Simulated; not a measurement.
# The vacancy V_F in MgF2 (P4_2/mnm) at charge +1

Aim: the structure, spin and electronic states of V_F in MgF2 (P4_2/mnm) with charge +1. The model is a cell of 96 host atoms with 1 F taken out.

Calculated with an electronic-structure code; plane-wave PAW DFT, PBEsol; relaxation and single points of a defect supercell at fixed charge in a uniform background.

**1. Set-up**

The cell holds 95 atoms: 32 Mg and 63 F. Cell: a = 11.119 Å, b = 11.119 Å, c = 13.122 Å, α = 53.8°, β = 53.8°, γ = 72.3°. It derives from MgF2 (space group P4_2/mnm). Nearest the centre at fractional (0.500, 0.500, 0.652): Mg87 at 1.99 Å, Mg14 at 2.00 Å, Mg85 at 2.00 Å, F89 at 2.58 Å, F72 at 2.82 Å, F43 at 2.82 Å, F44 at 2.82 Å, F71 at 2.82 Å. The cell carries charge +1.

Screening for the image-charge correction: ε∞ = (2.03, 2.03, 2.06), ε0 = (5.73, 5.73, 4.84), from a response run on this crystal (DFPT, PBEsol) at that run's own cell.

The cell's shortest repeat is 11.1 Å.

**2. Geometry, PBEsol**

Each atom starts 0.05 Å or so off its site in a random direction: a symmetric start keeps its symmetry, and would miss off-centre moves and Jahn–Teller distortions. Forces are taken at one point at (¼, ¼, ¼). The cell holds 1 electron fewer than the neutral one, with a uniform background that keeps it neutral on the whole.

File qp1.relax/input.yaml:

```yaml
crystal:
  lattice:
    - [0.0, 9.27873723, 6.12728237]
    - [9.27873723, 0.0, 6.12728237]
    - [9.27873723, 9.27873723, 0.0]
  atoms:
    - { symbol: Mg, position: [0.125, 0.125, 0.125] }
    - { symbol: Mg, position: [0.375, 0.375, 0.375] }
[... 3 atom lines left out ...]
    - { symbol: F, position: [0.25, 0.25, 0.09826869] }
[... 1 atom line left out ...]
    - { symbol: F, position: [0.47326869, 0.27673131, 0.125] }
[... 5 atom lines left out ...]
    - { symbol: Mg, position: [0.375, 0.375, 0.875] }
[... 1 atom line left out ...]
    - { symbol: Mg, position: [0.25, 0.25, 0.75] }
[... 3 atom lines left out ...]
    - { symbol: F, position: [0.47326869, 0.27673131, 0.625] }
[... 1 atom line left out ...]
    - { symbol: F, position: [0.25, 0.25, 0.90173131] }
[... 1 atom line left out ...]
    - { symbol: F, position: [0.27673131, 0.47326869, 0.625] }
[... 1 atom line left out ...]
    - { symbol: Mg, position: [0.375, 0.875, 0.375] }
    - { symbol: Mg, position: [0.0, 0.5, 0.0] }
[... 1 atom line left out ...]
    - { symbol: F, position: [0.0, 0.5, 0.34826869] }
[... 4 atom lines left out ...]
    - { symbol: F, position: [0.25, 0.75, 0.40173131] }
[... 2 atom lines left out ...]
    - { symbol: Mg, position: [0.125, 0.625, 0.625] }
[... 1 atom line left out ...]
    - { symbol: Mg, position: [0.0, 0.5, 0.5] }
    - { symbol: Mg, position: [0.25, 0.75, 0.75] }
    - { symbol: F, position: [0.0, 0.5, 0.84826869] }
    - { symbol: F, position: [0.25, 0.75, 0.59826869] }
    - { symbol: F, position: [0.22326869, 0.52673131, 0.875] }
    - { symbol: F, position: [0.47326869, 0.77673131, 0.625] }
[... 1 atom line left out ...]
    - { symbol: F, position: [0.25, 0.75, 0.90173131] }
[... 3 atom lines left out ...]
    - { symbol: Mg, position: [0.875, 0.375, 0.375] }
    - { symbol: Mg, position: [0.5, 0.0, 0.0] }
[... 1 atom line left out ...]
    - { symbol: F, position: [0.5, 0.0, 0.34826869] }
[... 4 atom lines left out ...]
    - { symbol: F, position: [0.75, 0.25, 0.40173131] }
[... 2 atom lines left out ...]
    - { symbol: Mg, position: [0.625, 0.125, 0.625] }
[... 1 atom line left out ...]
    - { symbol: Mg, position: [0.5, 0.0, 0.5] }
    - { symbol: Mg, position: [0.75, 0.25, 0.75] }
    - { symbol: F, position: [0.5, 0.0, 0.84826869] }
    - { symbol: F, position: [0.75, 0.25, 0.59826869] }
[... 3 atom lines left out ...]
    - { symbol: F, position: [0.75, 0.25, 0.90173131] }
    - { symbol: F, position: [0.52673131, 0.22326869, 0.875] }
    - { symbol: F, position: [0.77673131, 0.47326869, 0.625] }
[... 1 atom line left out ...]
    - { symbol: Mg, position: [0.875, 0.875, 0.375] }
    - { symbol: Mg, position: [0.5, 0.5, 0.0] }
    - { symbol: Mg, position: [0.75, 0.75, 0.25] }
    - { symbol: F, position: [0.5, 0.5, 0.34826869] }
[... 1 atom line left out ...]
    - { symbol: F, position: [0.72326869, 0.52673131, 0.375] }
[... 2 atom lines left out ...]
    - { symbol: F, position: [0.75, 0.75, 0.40173131] }
    - { symbol: F, position: [0.52673131, 0.72326869, 0.375] }
[... 1 atom line left out ...]
    - { symbol: Mg, position: [0.625, 0.625, 0.625] }
[... 1 atom line left out ...]
    - { symbol: Mg, position: [0.5, 0.5, 0.5] }
[... 1 atom line left out ...]
    - { symbol: F, position: [0.5, 0.5, 0.84826869] }
    - { symbol: F, position: [0.75, 0.75, 0.59826869] }
    - { symbol: F, position: [0.72326869, 0.52673131, 0.875] }
[... 2 atom lines left out ...]
    - { symbol: F, position: [0.52673131, 0.72326869, 0.875] }
    - { symbol: F, position: [0.77673131, 0.97326869, 0.625] }
  host:
    repeats: [2, 2, 2]
    atoms:
      - { symbol: Mg, position: [0.25, 0.25, 0.25] }
      - { symbol: Mg, position: [0.75, 0.75, 0.75] }
      # ... 10 more atoms of the perfect host
total_charge: 1
basis:
  ecutwfc: 420
  xc_grid: 2
hamiltonian:
  xc: pbesol
  pseudopotentials: { kind: paw, paw: { folder: soft_1 }, xc_functional: pbe }
kpoints:
  mp_grid: { grid: [1, 1, 1], shift: [0.25, 0.25, 0.25] }
scf:
  occupations: { method: fixed }
  max_iter: 100
output:
  forces: true
  charged_corrections:
    epsilon: [2.03, 2.03, 2.06]
    static_epsilon: [5.73, 5.73, 4.84]
    defect_position: [0.5, 0.5, 0.651731]
relax:
  f_tol: 0.02
  max_steps: 80
  random_displacement: { amplitude: 0.05, seed: 3158 }
checkpoint:
  write: "../qp1.relax.run"
  compress: false
  write_wavefunctions: true
  write_every: 100000
```

Started as:

```bash
> dft run input.yaml --threads 4 --pin off --max-ram 15073MiB --backend cpu --events-out ev --progress --plain --runs-dir out
```

Numbers of over 12 decimals in the logs are rounded to 6 here.

What it wrote:

```text
[... repeated set-up lines and file paths are left out, and long positions are rounded to six places ...]
Engine: dft, aarch64-unknown-linux-gnu
Pseudopotentials: kind: paw
Pseudopotential: Mg, paw, valence charge 10, recommended cutoff 420 eV (normal), soft_1/Mg.paw
Pseudopotential: F, paw, valence charge 7, recommended cutoff 420 eV (normal), soft_1/F.paw
Functional definition: PBEsol
  exchange = pbesol_x
  correlation = pbesol_c
Crystal: 95 atoms, lattice volume = 1055.056 Å³
Basis set: ecut = 420 eV, 20593 PW (Γ), exchange–correlation on 150×150×180 points (8 copies of the dense FFT grid, shifted against one another)
Bands: 475, of which v1, the nominal top of the filled ones, is band 380 counted from 1 (379 counted from 0)
Symmetry: 1 space group operations
k-points: 1
Non-local potential: Mg, projectors of the file, l = 0: 3, l = 1: 2, l = 2: 1
Non-local potential: F, projectors of the file, l = 0: 2, l = 1: 2, l = 2: 1
PAW form: soft (Blöchl's): semilocal exchange-correlation on the pseudo side does not see the compensation charge
PAW frozen core: Mg, regenerated for the run's functional, and the local potential with it (the file was generated under x = pbe(κ = 0.804, μ = 0.219515), c = pbe(β = 0.066725))
PAW frozen core: F, regenerated for the run's functional, and the local potential with it (the file was generated under x = pbe(κ = 0.804, μ = 0.219515), c = pbe(β = 0.066725))
PAW one-centre angular grid: Mg, 110 points (default); XC on 64 Gauss nodes
PAW one-centre angular grid: F, 110 points (default); XC on 64 Gauss nodes
Initial density: superposition of atomic densities (chi_scale 0.1, normalization cell, long waves kept (reshape's long-wave potential 0.36 eV rms))
Initial wavefunctions: pseudopotential atomic-orbital guess
Functional: x = pbesol(κ = 0.804, μ = 0.123457), c = pbesol(β = 0.046)
SCF iter   1: F=—  HF=-111809.574160 eV  |F-HF|=—  |Δ(HF+E_count)|=         —  Δρ=1.17e-1  dr2=9.61e1  ethr=3.10e-3  ⟨swp⟩=4.0  Hψ=1409  notcnv=0  defer=93
preconditioner: auto → Resta (q_TF=auto, 2.583 Å⁻¹)  ε∞=3.0  [insulator: Δε(μ)=3.016 eV  Ē_g=18.180 eV  n_scr=312 (ndim 8)  ℏωp=25.7 eV  f_vac=0.004  ε∞_Penn≈3.0]
SCF iter   2: F=—  HF=-111780.541341 eV  |F-HF|=—  |Δ(HF+E_count)|=    2.90e1  Δρ=4.90e-2  dr2=2.20e1  ethr=3.10e-3  ⟨swp⟩=3.0  Hψ=862  notcnv=0  defer=93
SCF iter   3: F=—  HF=-111776.171046 eV  |F-HF|=—  |Δ(HF+E_count)|=    4.37e0  Δρ=1.92e-2  dr2=3.99e0  ethr=2.89e-3  ⟨swp⟩=2.0  Hψ=738  notcnv=0  defer=93
SCF iter   4: F=—  HF=-111775.217573 eV  |F-HF|=—  |Δ(HF+E_count)|=   9.53e-1  Δρ=4.27e-3  dr2=2.43e-1  ethr=5.24e-4  ⟨swp⟩=2.0  Hψ=578  notcnv=0  defer=93
SCF iter   5: F=—  HF=-111775.231247 eV  |F-HF|=—  |Δ(HF+E_count)|=   1.37e-2  Δρ=1.65e-3  dr2=2.00e-2  ethr=3.19e-5  ⟨swp⟩=3.0  Hψ=641  notcnv=0  defer=93
SCF iter   6: F=—  HF=-111775.248554 eV  |F-HF|=—  |Δ(HF+E_count)|=   1.73e-2  Δρ=1.27e-3  dr2=9.69e-3  ethr=2.64e-6  ⟨swp⟩=3.0  Hψ=655  notcnv=0  defer=93
SCF iter   7: F=—  HF=-111775.247739 eV  |F-HF|=—  |Δ(HF+E_count)|=   8.15e-4  Δρ=1.82e-4  dr2=2.47e-4  ethr=1.27e-6  ⟨swp⟩=2.0  Hψ=729  notcnv=0  defer=93
SCF iter   8: F=—  HF=-111775.248177 eV  |F-HF|=—  |Δ(HF+E_count)|=   4.39e-4  Δρ=6.81e-5  dr2=3.15e-5  ethr=3.25e-8  ⟨swp⟩=2.0  Hψ=862  notcnv=0  defer=93
SCF iter   9: F=-111775.248181 eV  HF=-111775.248179 eV  |F-HF|=2.34e-6  |Δ(HF+E_count)|=   1.38e-6  Δρ=2.47e-5  dr2=5.71e-6  ethr=1.32e-9  ⟨swp⟩=4.0  Hψ=1447  notcnv=0
SCF 1 converged in 9 iterations: F = -111775.248181 eV  dr2 = 5.71e-6
  greatest PAW one-centre occupation: 1.000 electrons in one spin orbital (limit 2), on the Mg atom at site 60 (counted from 0), in its partial waves of l = 0
relax step   1: F+E_penalty+E_count = -111775.24818102 eV  Δ(F+E_penalty+E_count) = +0.000e0 eV  max|allowed force component| = 2.242e0 eV/Å  Δτ_max = 0.0000 Å  (9 SCF iters, dr2 threshold 1.00e-5 eV, accepted)
[... the SCF cycles and remarks between the steps are left out from here to the last step ...]
relax step   2: F+E_penalty+E_count = -111776.85095731 eV  Δ(F+E_penalty+E_count) = -1.603e0 eV  max|allowed force component| = 1.015e0 eV/Å  Δτ_max = 0.1538 Å  (7 SCF iters, dr2 threshold 1.00e-4 eV, accepted)
relax step   3: F+E_penalty+E_count = -111777.70370058 eV  Δ(F+E_penalty+E_count) = -8.527e-1 eV  max|allowed force component| = 8.843e-2 eV/Å  Δτ_max = 0.1396 Å  (7 SCF iters, dr2 threshold 6.44e-5 eV, accepted)
relax step   4: F+E_penalty+E_count = -111777.70788102 eV  Δ(F+E_penalty+E_count) = -4.180e-3 eV  max|allowed force component| = 7.728e-3 eV/Å  Δτ_max = 0.0151 Å  (6 SCF iters, dr2 threshold 4.89e-7 eV, accepted)
iter 1 solved again at ethr=1.69e-11 eV; its pass at ethr=3.10e-3 eV (dr2=1.28e-7 eV) is discarded
SCF iter   1: F=—  HF=-111777.707864 eV  |F-HF|=—  |Δ(HF+E_count)|=         —  Δρ=5.14e-6  dr2=1.30e-7  ethr=1.69e-11  ⟨swp⟩=2.0  Hψ=1500  notcnv=0  defer=88
SCF iter   2: F=-111777.707881 eV  HF=-111777.707881 eV  |F-HF|=8.89e-9  |Δ(HF+E_count)|=   1.75e-5  Δρ=2.28e-6  dr2=3.25e-8  ethr=1.32e-11  ⟨swp⟩=2.0  Hψ=1968  notcnv=0
SCF 5 converged in 2 iterations: F = -111777.707881 eV  dr2 = 3.25e-8
relax step   5: F+E_penalty+E_count = -111777.70788106 eV  Δ(F+E_penalty+E_count) = -4.061e-8 eV  max|allowed force component| = 7.734e-3 eV/Å  Δτ_max = 0.0000 Å  (2 SCF iters, accepted)
NSCF: frozen V_eff on 1 k-points
the band table was solved once a step of the walk had ended and its energy, with any forces and stress, was formed, with the checks that follow a solve (1951 applications of the Hamiltonian). They found nothing against the state; [...]
SCF converged after 2 iterations
Free energy (F): -111777.707881 eV
Harris-Foulkes:  -111777.707881 eV  (|F-HF|=8.89e-9)
Internal energy: -111777.707881 eV  (E = F + TS)
E sigma→0 (E₀):  -111777.707881 eV
Fermi energy:    2.142000 eV
--- Per-component energies (eV) ---
  E_band       = -13200.741481
  E_kinetic    = 14789.242598
  E_local      = -88782.938161  (includes V_loc(G=0)·N_el)
  E_nonlocal   = 11760.936826
  E_hartree    = 31141.946881
  E_xc         = -5659.664951
  E_vxc        = -7310.150385  (∫ρ·V_xc dr)
  E_paw        = -21766.814482  (= ΣΔE_a)
  E_vpaw       = -5941.765788  (= ΣTr[D̂ρ^β])
  E_aug_tail   = 0.039667  (compensation charges beyond the density's cutoff)
  E_ewald      = -53265.013741
  E_core_change = 4.557482  (= ΣΔE_core)
  E_smearing   = -0.000000  (= −TS)
  E_closure    = -0.000000  (closes the sum)
  E_deformation_potential = 12.746814  (in the stress; not in F)
  Σ components = -111777.707881   (vs F -111777.707881, Δ=0.00e0)
--- Forces (eV/Å), atoms counted from 1 ---
  atom   1  Mg    -0.00049894     0.00065607    -0.00270411
  atom   2  Mg     0.00148411     0.00206515    -0.00153018
  [... 11 atoms left out ...]
  atom  14  Mg     0.00512110     0.00446123     0.00685198
  [... 5 atoms left out ...]
  atom  20  F      0.00029155    -0.00186528     0.00067631
  [... 3 atoms left out ...]
  atom  24  F     -0.00063296    -0.00010759     0.00036693
  [... 18 atoms left out ...]
  atom  43  F      0.00001292     0.00049595     0.00071085
  [... 27 atoms left out ...]
  atom  71  F      0.00148253     0.00060345    -0.00010154
  atom  72  F      0.00084638     0.00044051    -0.00027827
  [... 6 atoms left out ...]
  atom  79  F     -0.00036781    -0.00076511    -0.00020994
  [... 5 atoms left out ...]
  atom  85  Mg     0.00328629     0.00345300    -0.00773394
  [... 1 atom left out ...]
  atom  87  Mg     0.00210058     0.00223701    -0.00022928
  [... 1 atom left out ...]
  atom  89  F     -0.00408748    -0.00353835    -0.00024570
  [... 6 atoms left out ...]
  max |Σ_I F_I| component: 9.37e-5 eV/Å
--- Charged-cell corrections in eV (Makov–Payne, q = +1.000 e, ε = [5.730, 5.730, 4.840]) ---
  F (periodic)     = -111777.707881  (uncorrected; the corrections below are reported, never added to it)
  E_corr1          = +0.377146  (monopole, q²α_M/2ε̄L, of the cell on which ε is isotropic)
  F Makov-Payne    = -111777.330735  (F + E_corr1; no measured alignment; for a localised charge, not one spread in a band: unchecked)
  no potential alignment in this run, which stands beside a crystal: run the host's input off dft write-host-input, and read the two finished runs by dft place-levels (neither reads a slab, a wire or a sheet, whose cell leaves a vacuum)
--- Band table (eV) ---
  k-point 0: bands = ["-68.8633", "-68.8630", "-68.7854", "-68.4252", [... 467 left out ...] "17.6869", "17.7329", "17.7415", "17.7724"]
--- Relaxed structure (5 steps of the walk, 5 accepted, 0 SCFs on fresh bases) ---
  F+E_penalty+E_count = -111777.70788106 eV   max|allowed force component| = 7.734e-3 eV/Å
  atoms:
    - { symbol: Mg, position: [0.120459, 0.120960, 0.129157] }
    - { symbol: Mg, position: [0.373179, 0.373667, 0.370980] }
    [... 11 atoms left out ...]
    - { symbol: Mg, position: [0.360277, 0.360708, 0.903950] }
    [... 5 atoms left out ...]
    - { symbol: F, position: [0.475353, 0.283820, 0.626628] }
    [... 3 atoms left out ...]
    - { symbol: F, position: [0.283378, 0.475832, 0.626526] }
    [... 18 atoms left out ...]
    - { symbol: F, position: [0.228057, 0.524139, 0.871650] }
    [... 27 atoms left out ...]
    - { symbol: F, position: [0.523710, 0.228525, 0.871550] }
    - { symbol: F, position: [0.770741, 0.475558, 0.624559] }
    [... 6 atoms left out ...]
    - { symbol: F, position: [0.715402, 0.523872, 0.386589] }
    [... 5 atoms left out ...]
    - { symbol: Mg, position: [0.638545, 0.638995, 0.625739] }
    [... 1 atom left out ...]
    - { symbol: Mg, position: [0.499403, 0.499832, 0.481147] }
    [... 1 atom left out ...]
    - { symbol: F, position: [0.499403, 0.499829, 0.837532] }
    [... 6 atoms left out ...]
```

It took 2.2 min on 4 threads of Arm Neoverse V2, shared host; peak memory 2.9 GiB; 8.3 min of CPU time.

Step by step:

```csv
step,energy less that of the first step (eV),largest force component (eV/Å)
1,0.0000,2.2421
2,-1.6028,1.0152
3,-2.4555,0.0884
4,-2.4597,0.0077
5,-2.4597,0.0077
```

The atoms that moved most (Å, from the sites as typed, ahead of the random displacement, the mean shift of all atoms taken out):

```csv
atom,dx,dy,dz,length
Mg85,0.133,0.133,0.173,0.256
Mg14,0.132,0.133,-0.173,0.255
Mg87,-0.180,-0.180,0.000,0.254
F89,-0.105,-0.104,0.000,0.148
F90,0.048,0.049,0.129,0.146
F6,0.048,0.049,-0.129,0.146
F77,-0.095,-0.094,0.000,0.133
F79,0.077,0.035,-0.061,0.105
```

The largest force component ends at 0.0077 eV/Å, within the tolerance of 0.02 eV/Å. The energy fell by 2.46 eV, counted from the randomly displaced start.

The atoms nearest to the centre after the run:

```csv
atom,distance (Å)
Mg87,2.243
Mg85,2.254
Mg14,2.261
F89,2.433
F79,2.716
F83,2.719
F20,2.721
F24,2.724
F72,2.759
F44,2.764
F71,2.764
F43,2.769
```

[end of part 1 of 2]

[Logs are printed without paths, hosts, clocks, repeated set-up lines and the standing remarks that a program may print on its own settings, such as how far it seeks lower states.]

[Hosts, paths, dates, database ids (printed as entryN), source tags and the programs' standing remarks are cut or masked in the printed files.]

[A defect's name tells the site on which it was built; relaxed atoms can leave that site.]

[For some hosts the program warned that the k-mesh of the response run may be too coarse for force constants and the static dielectric constant; such warnings are not shown here.]
